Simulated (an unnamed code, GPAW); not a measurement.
# Optical response of a layer of MnH2O2 (model structure), part 2 of 3

Aim: how much light one layer of MnH2O2 (model structure) absorbs, and at which energies. The structure is a model built here, which may or may not match a known phase. The cell is first relaxed with the unnamed code.

GPAW 26.7.0; DFT, LDA, plane-wave PAW (GPAW data sets), scalar-relativistic, RPA, optical limit.

So far: Set-up; Relaxation.

### Step 3. Ground state

First the ground state: is it a metal or has it a gap?

This step: DFT, LDA, plane-wave PAW (GPAW data sets), scalar-relativistic, ground state (GPAW 26.7.0).

The cell differs from the one that the last finished run ended in (c 31.711 → 19.977 Å).

gs.py

```python
from ase import Atoms
from ase.dft.bandgap import bandgap
from gpaw import GPAW, PW, FermiDirac

atoms = Atoms(['Mn', 'O', 'O', 'H', 'H'],
              cell=[[3.225187808508, -0.000000002942, 0.000000000000],
                    [1.612593906802, 2.793094572673, 0.000000000000],
                    [0.000000000000, 0.000000000000, 19.977083800000]],
              scaled_positions=[[0.333333333333, 0.333333333333, 0.500000000000],
                                [0.000000000000, 0.000000000000, 0.552026894400],
                                [0.666666666667, 0.666666666667, 0.447973105600],
                                [0.000000000000, 0.000000000000, 0.600702705100],
                                [0.666666666667, 0.666666666667, 0.399297294900]],
              pbc=[True, True, False])
atoms.set_initial_magnetic_moments([4.0, 0.0, 0.0, 0.0, 0.0])
atoms.calc = GPAW(mode=PW(450), xc='LDA', kpts={'size': (8, 8, 1), 'gamma': True},
                  occupations=FermiDirac(0.05), maxiter=150, txt='gs.txt')
print('energy (eV)', atoms.get_potential_energy())
print('Fermi level (eV)', atoms.calc.get_fermi_level())
print('valence electrons', atoms.calc.get_number_of_electrons())
print('gap (eV)', bandgap(atoms.calc, output=None)[0])
print('direct gap (eV)', bandgap(atoms.calc, direct=True, output=None)[0])
print('moments', atoms.get_magnetic_moments().round(3).tolist())
atoms.calc.write('gs.gpw')
```

Launch:

```console
$ OMP_NUM_THREADS=1 python gs.py
```

Numbers of over 12 decimals in the logs are rounded to 6 here.

The log of the run:

```text
__  _  _
 | _ |_)|_||  |
 |__||  | ||/\| - 26.7.0

Versions:
  Python: 3.12.14
  ASE:    3.29.0
  Numpy:  2.5.5
  Scipy:  1.18.1
  Libxc:  7.0.0

Input parameters:
  mode=PW(ecut=450.000000),
  kpts=MonkhorstPack(size=(8, 8, 1), gamma=True),
  maxiter=150,
  occupations=Occupations(name='fermi-dirac', width=0.05, fixmagmom=False),
  xc=XC(name='LDA')

Diagonalizing LCAO Hamiltonian
Converting LCAO to pw mode

       H
       O
            Mn
                 O
                 H

Atoms  # Å, Bohr magnetons
|   | symbol |        x |        y |         z |    initial magnetic moments |
| 0 |     Mn | 1.612594 | 0.931032 |  9.988542 | ( 0.0000,  0.0000,  4.0000) |
| 1 |      O | 0.000000 | 0.000000 | 11.027888 | ( 0.0000,  0.0000,  0.0000) |
| 2 |      O | 3.225188 | 1.862063 |  8.949196 | ( 0.0000,  0.0000,  0.0000) |
| 3 |      H | 0.000000 | 0.000000 | 12.000288 | ( 0.0000,  0.0000,  0.0000) |
| 4 |      H | 3.225188 | 1.862063 |  7.976796 | ( 0.0000,  0.0000,  0.0000) |

Unit cell  # Å
| periodic |        x |         y |         z |   lengths |    angles |
|      yes | 3.225188 | -0.000000 |  0.000000 |  3.225188 | 90.000000 |
|      yes | 1.612594 |  2.793095 |  0.000000 |  3.225188 | 90.000000 |
|       no | 0.000000 |  0.000000 | 19.977084 | 19.977084 | 60.000000 |

Number of symmetries: 6
Symmetry operations  # r_c * U_cc + t_c -> r_c
|   | kind |            matrix            |
| 0 |  E   |  1, 0, 0,  0, 1, 0,  0, 0, 1 |
| 1 |  σ   |  1,-1, 0,  0,-1, 0,  0, 0, 1 |
| 2 |  σ   |  0, 1, 0,  1, 0, 0,  0, 0, 1 |
| 3 |  C3  |  0,-1, 0,  1,-1, 0,  0, 0, 1 |
| 4 |  C3  | -1, 1, 0, -1, 0, 0,  0, 0, 1 |
| 5 |  σ   | -1, 0, 0, -1, 1, 0,  0, 0, 1 |

BZ-sampling:
  Number of BZ points: 64
  Number of IBZ points: 10

  Monkhorst-Pack size: [8, 8, 1]
  Monkhorst-Pack shift: [0.0625, 0.0625, 0.0]

K-points  # in reciprocal-cell coordinates
|   |                                coordinates |     weight |
| 0 | (  0.00000000,   0.00000000,   0.00000000) | 0.01562500 |
| 1 | (  0.12500000,   0.12500000,   0.00000000) | 0.09375000 |
| 2 | (  0.25000000,   0.12500000,   0.00000000) | 0.09375000 |
| 3 | (  0.25000000,   0.25000000,   0.00000000) | 0.09375000 |
| 4 | (  0.37500000,  -0.25000000,   0.00000000) | 0.09375000 |
| 5 | (  0.37500000,   0.25000000,   0.00000000) | 0.18750000 |
| 6 | (  0.37500000,   0.37500000,   0.00000000) | 0.09375000 |
| 7 | (  0.50000000,   0.25000000,   0.00000000) | 0.09375000 |
| 8 | (  0.50000000,   0.37500000,   0.00000000) | 0.18750000 |
| 9 | (  0.50000000,   0.50000000,   0.00000000) | 0.04687500 |

Plane wave coefficients: 3937
Cutoff: 450.000000 eV

Spin-components: 2 (collinear spins)
Bands:           23
Projectors:      22
Spin-degeneracy: 1
Datatype:        complex128

Parallelization:
  kpt:    1
  domain: 1
  band:   1

Density:
  Valence electrons: 29.0
  Components: 2
  Grid points: [16 16 98]
  Charge: 0.0  # |e|

Potential:
  Grid points: [16 16 98]

species:
  Mn:
    name:    Manganese
    id:
    Z:       25.0
    valence: 15
    core:    10
    charge:  0.0  # [|e|]
    compensation charges:
      type: gauss
      rc: 0.38  # [Å]
      lmax: 2
    cutoffs:
      filter: 2.14  # [Å]
      core: 0.86  # [Å]
    projectors
    | kind |    occ | energy [eV] | rcut [Å] |
    |   3s |  2.000 |     -85.387 |    1.275 |
    |   4s |  2.000 |      -5.282 |    1.275 |
    |   3p |  6.000 |     -54.493 |    1.281 |
    |   4p |  0.000 |      -1.471 |    1.281 |
    |   3d |  5.000 |      -7.009 |    1.138 |
    |    d |        |      20.203 |    1.138 |

    Using partial waves for Mn as LCAO basis

  O:
    name:    Oxygen
    id:
    Z:       8.0
    valence: 6
    core:    2
    charge:  0.0  # [|e|]
    compensation charges:
      type: gauss
      rc: 0.21  # [Å]
      lmax: 2
    cutoffs:
      filter: 1.17  # [Å]
      core: 0.83  # [Å]
    projectors
    | kind |    occ | energy [eV] | rcut [Å] |
    |   2s |  2.000 |     -23.752 |    0.688 |
    |   2p |  4.000 |      -9.195 |    0.598 |
    |    s |        |       3.459 |    0.688 |
    |    p |        |      18.016 |    0.598 |
    |    d |        |       0.000 |    0.619 |

    Using partial waves for O as LCAO basis

  H:
    name:    Hydrogen
    id:
    Z:       1.0
    valence: 1
    core:    0
    charge:  0.0  # [|e|]
    compensation charges:
      type: gauss
      rc: 0.15  # [Å]
      lmax: 2
    cutoffs:
      filter: 0.85  # [Å]
      core: 0.53  # [Å]
    projectors
    | kind |    occ | energy [eV] | rcut [Å] |
    |   1s |  1.000 |      -6.353 |    0.476 |
    |    s |        |      20.858 |    0.476 |
    |    p |        |       0.000 |    0.476 |

    Using partial waves for H as LCAO basis

Reference energy: -35535.546027  # eV

eigensolver:
  PPCG
  Converge bands: occupied
  niter=2

density mixing:
  MSR1-Mixer
  Pratt-step length: 0.05
  Maximum mixing coefficient: 0.75
  Old densities: 10
  SVD Regularization: 0.005
  Good broyden scale: 1.0
  Trust region scale: 1.0
  Backstep threshold: 4.0
  History deletion threshold: 6.0
  Fourier metric: weight=20.0, sigma=0.015

occupation numbers:
  Fermi-Dirac:
    width: 0.0500  # eV

poisson solver:
  ecut: 3600.000000  # eV

xc functional:
  name: None

convergence criteria:
- Maximum [total energy] change in last 3 cyles: 0.0005 eV / valence electron
- Maximum integral of absolute [dens]ity change: 0.0001 electrons / valence electron
- Maximum integral of absolute [eigenst]ate change: 4e-08 eV^2 / valence electron
maximum number of iterations: 150

SCF iterations
|iter     |      energy | eigst |  dens |  magmom |
|iter:   1||  -35.244600 | +0.35 |       |  +4.0023|
|iter:   2||  -34.517673 | -1.16 | -0.80 |  +4.0522|
|iter:   3||  -32.385073 | -0.90 | -0.84 |  +4.5999|
|iter:   4||  -32.505252 | -1.35 | -1.42 |  +4.7387|
|iter:   5||  -32.350342 | -1.81 | -1.44 |  +4.8333|
|iter:   6||  -32.345338 | -2.53 | -1.80 |  +4.9746|
|iter:   7||  -32.342113c| -3.38 | -2.09 |  +4.9696|
|iter:   8||  -32.341725c| -4.69 | -2.73 |  +4.9815|
|iter:   9||  -32.341739c| -5.54 | -3.43 |  +4.9826|
|iter:  10||  -32.341725c| -6.20 | -3.94 |  +4.9824|
|iter:  11||  -32.341724c| -6.61 | -4.35c|  +4.9822|
|iter:  12||  -32.341726c| -7.31 | -4.70c|  +4.9820|
|iter:  13||  -32.341725c| -7.61c| -4.92c|  +4.9819|

Converged in 13 steps
Energy contributions relative to reference atoms: (reference = -35535.546027)

Energy contributions:
  Kinetic:          31.708438
  Coulomb:         -28.274457
  Zero:             -0.041481
  External:          0.000000
  Xc:              -35.730809
  Entropy:          -0.006833
  Spinorbit:         0.000000
  ----------------------------
  Free energy:     -32.345141
  Extrapolated:    -32.341725

dipole moment: (-17.425730, -10.060750, 0.000014)  # |e|*Ang

Total magnetic moment: (0.000000, 0.000000, 4.981881)

Local magnetic moments
|        x |        y |        z |
| 0.000000 | 0.000000 | 4.305841 |  # Mn   0
| 0.000000 | 0.000000 | 0.082407 |  # O    1
| 0.000000 | 0.000000 | 0.082407 |  # O    2
| 0.000000 | 0.000000 | 0.006531 |  # H    3
| 0.000000 | 0.000000 | 0.006531 |  # H    4

Fermi level: -0.258
Eigenvalues  # (at kpt = [0.000, 0.000, 0.000])
| band index |      eig [eV] | occ [0-1] |      eig [eV] | occ [0-1] |
|          0 |       -80.911 |     1.000 |       -76.223 |     1.000 |
|        ... |               |           |               |           |
|          8 |        -6.513 |     1.000 |        -5.507 |     1.000 |
|          9 |        -6.513 |     1.000 |        -5.507 |     1.000 |
|         10 |        -4.388 |     1.000 |        -4.099 |     1.000 |
|         11 |        -4.388 |     1.000 |        -4.099 |     1.000 |
|         12 |        -2.794 |     1.000 |        -0.273 |     0.578 |
|         13 |        -2.794 |     1.000 |         0.223 |     0.000 |
|         14 |        -2.667 |     1.000 |         0.982 |     0.000 |
|         15 |        -0.580 |     0.998 |         1.066 |     0.000 |
|         16 |        -0.291 |     0.663 |         1.067 |     0.000 |
|         17 |        -0.291 |     0.663 |         1.478 |     0.000 |
|         18 |         0.019 |     0.004 |         2.092 |     0.000 |
|         19 |         1.400 |     0.000 |         2.693 |     0.000 |
|         20 |         2.006 |     0.000 |         2.967 |     0.000 |
|         21 |         2.468 |     0.000 |         2.967 |     0.000 |
|         22 |         3.755 |     0.000 |         4.027 |     0.000 |

No gap
No difference between direct/indirect transitions
vacuum-level: 1.715  # V

--- standard output ---
energy (eV) -32.341725
Fermi level (eV) -0.257545
valence electrons 29.0
gap (eV) 0.0
direct gap (eV) 0.0
moments [4.306, 0.082, 0.082, 0.007, 0.007]
```

This step gave:

- energy: -32.34 eV
- Fermi energy: -0.2575 eV
- electrons: 29
- site moments: 4.306, 0.082, 0.082, 0.007, 0.007 μB

There are states at the Fermi level within the smearing, so the occupations stay smeared and the carriers get a Drude term.

### Step 4. Bands for the response

The response needs many more empty bands than the density does.

This step: DFT, LDA, plane-wave PAW (GPAW data sets), scalar-relativistic, bands at fixed density (GPAW 26.7.0).

nscf.py

```python
from ase.dft.bandgap import bandgap
from gpaw import GPAW, FermiDirac

calc = GPAW('gs.gpw').fixed_density(kpts={'size': (18, 18, 1), 'gamma': True}, nbands=62, convergence={'bands': 56},
                                    occupations=FermiDirac(0.05), txt='nscf.txt')
print('gap (eV)', bandgap(calc, output=None)[0])
print('direct gap (eV)', bandgap(calc, direct=True, output=None)[0])
print('top band over the Fermi level (eV)', min(calc.get_eigenvalues(kpt=k)[55] for k in range(len(calc.get_ibz_k_points()))) - calc.get_fermi_level())
calc.write('full.gpw', mode='all')
```

Launch:

```console
$ OMP_NUM_THREADS=1 python nscf.py
```

The log of the run:

```text
Diagonalizing LCAO Hamiltonian
Converting LCAO to pw mode
convergence criteria:
- Maximum integral of absolute [eigenst]ate change: 4e-08 eV^2 / valence electron
maximum number of iterations: 150

SCF iterations
|iter     |      energy | eigst |  dens |  magmom |
|iter:   1||             | +3.47 |       |  +4.9819|
|iter:   2||             | +2.18 |       |  +4.9819|
|iter:   3||             | +1.17 |       |  +4.9819|
|iter:   4||             | -0.12 |       |  +4.9819|
|iter:   5||             | -1.09 |       |  +4.9819|
|iter:   6||             | -2.11 |       |  +4.9819|
|iter:   7||             | -2.89 |       |  +4.9819|
|iter:   8||             | -3.72 |       |  +4.9819|
|iter:   9||             | -4.39 |       |  +4.9819|
|iter:  10||             | -5.14 |       |  +4.9819|
|iter:  11||             | -5.77 |       |  +4.9819|
|iter:  12||             | -6.45 |       |  +4.9819|
|iter:  13||             | -7.05 |       |  +4.9819|
|iter:  14||             | -7.65c|       |  +4.9819|
SCF steps: 14
  __  _  _
 | _ |_)|_||  |
 |__||  | ||/\| - 26.7.0

Versions:
  Python: 3.12.14
  ASE:    3.29.0
  Numpy:  2.5.5
  Scipy:  1.18.1
  Libxc:  7.0.0

Input parameters:
  mode=PW(ecut=450.000000),
  convergence={'bands': 56},
  gpts=array([16, 16, 98]),
  kpts=MonkhorstPack(size=(18, 18, 1), gamma=True),
  maxiter=150,
  nbands=62,
  occupations=Occupations(name='fermi-dirac', width=0.05, fixmagmom=False),
  parallel={},
  xc=XC(name='LDA')

--- standard output ---
gap (eV) 0.0
direct gap (eV) 0.0
top band over the Fermi level (eV) 18.981304
```

(Continued in part 3 of 3.)

[Machine, clock and banner lines and Python warnings are left out of the logs.]

[Logs are printed without paths, hosts, clocks, repeated set-up lines and the standing remarks that a program may print on its own settings, such as how far it seeks lower states.]

[Hosts, paths, dates, database ids (printed as entryN), source tags and the programs' standing remarks are cut or masked in the printed files.]
